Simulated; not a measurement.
# Li2O (Fm-3m): from the cell to its phonons, part 3 of 3

Aim: the vibrations of Li2O (Fm-3m), their spectra, and whether the structure is stable.

DFT r2SCAN, scalar-relativistic, plane waves, PAW; PAW set soft_1.

So far. Step 3 (Tight relaxation): The forces vanish by symmetry and the pressure is 0.006 GPa, within the tolerances set. The cell now holds 7.96 Å³/atom. Step 4 (Zone-centre response): Before it was imposed, the acoustic sum rule was missed by 1.7e-4 eV/Å² and the charge sum rule by 3.9e-5 e. Small misses are needed for a sound result but don't prove that mesh and cutoff are converged. The lowest optical mode is real, 461 cm⁻¹. The relaxed cell has a = 4.571 Å (conventional setting).

### Step 5. The dispersion (continued)

Tetrahedra on a 24×24×24 mesh, mean over bins of 10 cm-1. Interpolated from a 4×4×4 q mesh. Phonon density of states against wavenumber; read off at these points:

```tsv
wavenumber (cm⁻¹)	phonon density of states (1/cm⁻¹/cell)
5	0
25	3.0e-5
45	1.6e-4
65	3.6e-4
85	6.2e-4
105	9.9e-4
125	0.00145
145	0.00201
165	0.00273
185	0.00368
205	0.00492
225	0.0066
245	0.00913
265	0.0228
285	0.0245
305	0.0192
325	0.0160
345	0.00909
365	0.0167
385	0.0161
405	0.0327
425	0.0297
435	0.0338
445	0.0265
465	0.0349
485	0.0238
505	0.0152
525	0.0135
545	0.0138
565	0.0158
585	0.0162
605	0.0196
625	0.0105
645	0.00755
665	0.0112
685	0.0108
705	0.00966
725	0.00903
745	0.00154
```

The partial phonon density of states has structure finer than the step of the table below, so its rows give means over 20 cm⁻¹, whole bins alone (the curve runs from -10 to 778 cm⁻¹). Peaks (cm⁻¹: height): Li 272.5: 0.0171, 485.6: 0.0166, 599.6: 0.0179, 669.0: 0.0099; O 297.3: 0.00884, 406.3: 0.0189, 460.8: 0.0171.

Phonopy on the run's constants, 21x21x21 mesh, Gaussian sigma 5.6 cm-1. Interpolated from a 4×4×4 q mesh. Table of partial phonon density of states by wavenumber; means over each step; values in 1/cm⁻¹/cell:

```tsv
wavenumber (cm⁻¹)	Li	O
0	7.4e-6	7.4e-6
20	7.2e-6	7.3e-6
40	7.4e-5	8.5e-5
60	1.5e-4	1.8e-4
80	2.4e-4	2.8e-4
100	4.6e-4	5.3e-4
120	5.6e-4	6.3e-4
140	9.4e-4	0.00105
160	0.00126	0.00139
180	0.00160	0.00168
200	0.00231	0.00236
220	0.00321	0.00311
240	0.00493	0.00386
260	0.0127	0.00514
280	0.0161	0.00715
300	0.0129	0.00837
320	0.00917	0.00712
340	0.00604	0.00495
360	0.00730	0.00772
380	0.00756	0.0101
400	0.0101	0.0160
420	0.0121	0.0173
440	0.0149	0.0152
460	0.0148	0.0153
480	0.0160	0.00743
500	0.0126	0.00162
520	0.0132	8.3e-4
540	0.0135	2.3e-4
560	0.0157	1.9e-4
580	0.0158	4.4e-4
600	0.0173	8.1e-4
620	0.0122	7.6e-4
640	0.00763	7.1e-4
660	0.00865	0.00131
680	0.00943	0.00168
700	0.00794	0.00187
720	0.00702	0.00192
740	0.00360	7.3e-4
760	1.4e-4	1.1e-5
```

Harmonic thermodynamic functions per atom, from the density of states. Interpolated from a 4×4×4 q mesh. Thermodynamic functions, by row:

```tsv
T (K)	F_vib (meV/atom)	S (J/mol-atom/K)	C_V (J/mol-atom/K)
0	82.98	0	0
50	82.97	0.102	0.357
100	82.72	1.063	3.229
200	79.29	6.003	11.78
300	69.99	11.91	17.16
400	54.8	17.28	20
500	34.43	21.93	21.59
600	9.57	25.95	22.53
700	-19.19	29.47	23.13
800	-51.39	32.59	23.54
900	-86.64	35.38	23.82
1000	-124.6	37.9	24.03
```

Harmonic mean-square displacement, third of the trace. Interpolated from a 4×4×4 q mesh. Mean square displacements, by row:

```tsv
T (K)	Li1 U_eq (Å²)	Li2 U_eq (Å²)	O3 U_eq (Å²)
0	0.00583	0.00583	0.00302
100	0.0061	0.0061	0.00325
300	0.00894	0.00894	0.00521
600	0.01525	0.01525	0.00924
```

Symmetry leaves 8 wavevectors to solve. The lowest mode among them, the acoustic zeros apart, lies at q = (0, 0.25, 0.25) and is real, 188 cm⁻¹.

### Step 6. Another isotope, element Li, natural mass 6.94 amu

An isotope changes the mass and not the force constants, so no new electronic calculation is needed; the shifts show which modes move this element.

The same force constants with the mass of Li changed from 6.940 to 6.015 u (phonopy, no LO-TO term). Both lists are sorted by frequency; levels can cross, so a row need not hold one and the same mode. Modes under 3 cm⁻¹ are left out. Isotope shifts, by row:

```tsv
q	rank	natural mass (cm⁻¹)	changed mass (cm⁻¹)
0 0 0	4	461	479.6
0 0 0	5	461	479.6
0 0 0	6	461	479.6
0 0 0	7	547	587.6
0 0 0	8	547	587.6
0 0 0	9	547	587.6
0 0 0.25	1	191.3	196.4
0 0 0.25	2	191.3	196.4
0 0 0.25	3	273.1	281.4
0 0 0.25	4	461.7	483.4
0 0 0.25	5	461.7	483.4
0 0 0.25	6	525.2	564
0 0 0.25	7	525.2	564
0 0 0.25	8	547.3	587.1
0 0 0.25	9	691.5	721.8
0 0 -0.5	1	287.1	290.4
0 0 -0.5	2	287.1	290.4
0 0 -0.5	3	421	432.7
0 0 -0.5	4	467.3	502
0 0 -0.5	5	467.3	502
0 0 -0.5	6	488.2	518.3
0 0 -0.5	7	488.2	518.3
0 0 -0.5	8	586	613.1
0 0 -0.5	9	586.6	629.5
0 0.25 0.25	1	188	195.5
0 0.25 0.25	2	188	195.5
0 0.25 0.25	3	339.5	346.2
0 0.25 0.25	4	426.2	446
0 0.25 0.25	5	431.9	446
0 0.25 0.25	6	431.9	457.8
0 0.25 0.25	7	575.6	618.2
0 0.25 0.25	8	575.6	618.2
0 0.25 0.25	9	738.4	777.8
```

A mode of this element alone would shift by +7.41 %. The highest zone-centre frequency without the field goes from 547.0 to 587.6 cm⁻¹ (+7.4 %). The product of the frequency ratios over all optical modes at Γ is 1.395; the product rule, (m/m′)^(3k/2) (M′/M)^(3/2) with k = 2 such atoms and M the mass of the cell, gives 1.395.

### Step 7. Another isotope, element O, natural mass 15.999 amu

The same for O, from 16.00 to 18.00 u.

A mode of this element alone would shift by -5.72 %. The highest zone-centre frequency without the field goes from 547.0 to 547.0 cm⁻¹ (+0.0 %). The product of the frequency ratios over all optical modes at Γ is 0.924; the product rule, (m/m′)^(3k/2) (M′/M)^(3/2) with k = 1 such atoms and M the mass of the cell, gives 0.924.

### Step 8. Results

```json
{"space group after relaxation (within 0.01 Å)": "Fm-3m", "volume per atom": "7.96 Å³", "gap on the k-mesh": "5.77 eV", "highest optical mode at the zone centre (no LO-TO term)": "547 cm⁻¹", "top of the zone-centre spectrum with the field": "735 cm⁻¹", "lowest optical zone-centre mode": "461 cm⁻¹", "mean high-frequency dielectric constant": "2.73", "mean static dielectric constant": "6.95", "largest Born charge (third of the trace)": "-1.80 e", "lowest mode on the q mesh (acoustic modes at Γ apart)": "188 cm⁻¹", "highest frequency on the path or at a solved wavevector": "746 cm⁻¹", "zero-point energy per atom": "83.0 meV", "heat capacity at 300 K": "17.2 J/(mol atoms K)", "vibrational entropy at 300 K": "11.9 J/(mol atoms K)", "Debye temperature (second moment)": "869 K", "imaginary modes on the 4×4×4 q mesh": "none"}
```

In words: The structure is a minimum as far as tested: no mode is imaginary at the 8 irreducible wavevectors of the 4×4×4 mesh, and the softest away from the acoustic zeros lies at 188 cm⁻¹. Without the field, the optical modes at Γ span 461 to 547 cm⁻¹. The highest mode in this list at Γ, 547.0 cm⁻¹, is mostly motion of Li (100 % of the kinetic energy). With the macroscopic field of the longitudinal modes the top of the zone-centre spectrum lies at 735 cm⁻¹, against 547 cm⁻¹ without it. Lattice motion raises the mean dielectric constant from 2.735 to 6.948. The strongest infrared line is at 461 cm⁻¹. The program warns that the interpolation holds no quadrupole term, so branches close to Γ can be off in this crystal. These are harmonic frequencies at zero temperature: anharmonic shifts, linewidths and thermal expansion are left out.

Computed beside measured:

| quantity | measured | r2SCAN, PAW; PAW set soft_1 |
| --- | --- | --- |
| Raman mode, T2g (cm⁻¹) | 520 | 547 (+5.2 %) |

Measured values from arxiv:2306.08735 (2023).

Verdict: The Raman mode is off by +5.2 %: fair agreement. The grades are ours: good and fair within 3 and 7 % for the Raman mode. Zero-point motion and thermal expansion are not in the computed Raman mode.

Wall times in the study that this comes from, which may hold more runs than are used here (r2SCAN, Li2O, 3 atoms, cutoff 500 eV), all on 4 threads of Arm Neoverse V1, shared host:

| run | k-mesh | q-mesh | runs | wall time |
| --- | --- | --- | --- | --- |
| SCF | 6×6×6 | – | 1 | 0.47 s |
| cell relaxation | 8×8×8 | – | 2 | 1.1 to 2.5 s each |
| DFPT phonons | 8×8×8 | – | 1 | 15 s |
| DFPT phonons | 8×8×8 | 4×4×4 | 1 | 2.6 min |

[Logs are printed without paths, hosts, clocks, repeated set-up lines and the standing remarks that a program may print on its own settings, such as how far it seeks lower states.]

[Hosts, paths, dates, database ids (printed as entryN), source tags and the programs' standing remarks are cut or masked in the printed files.]
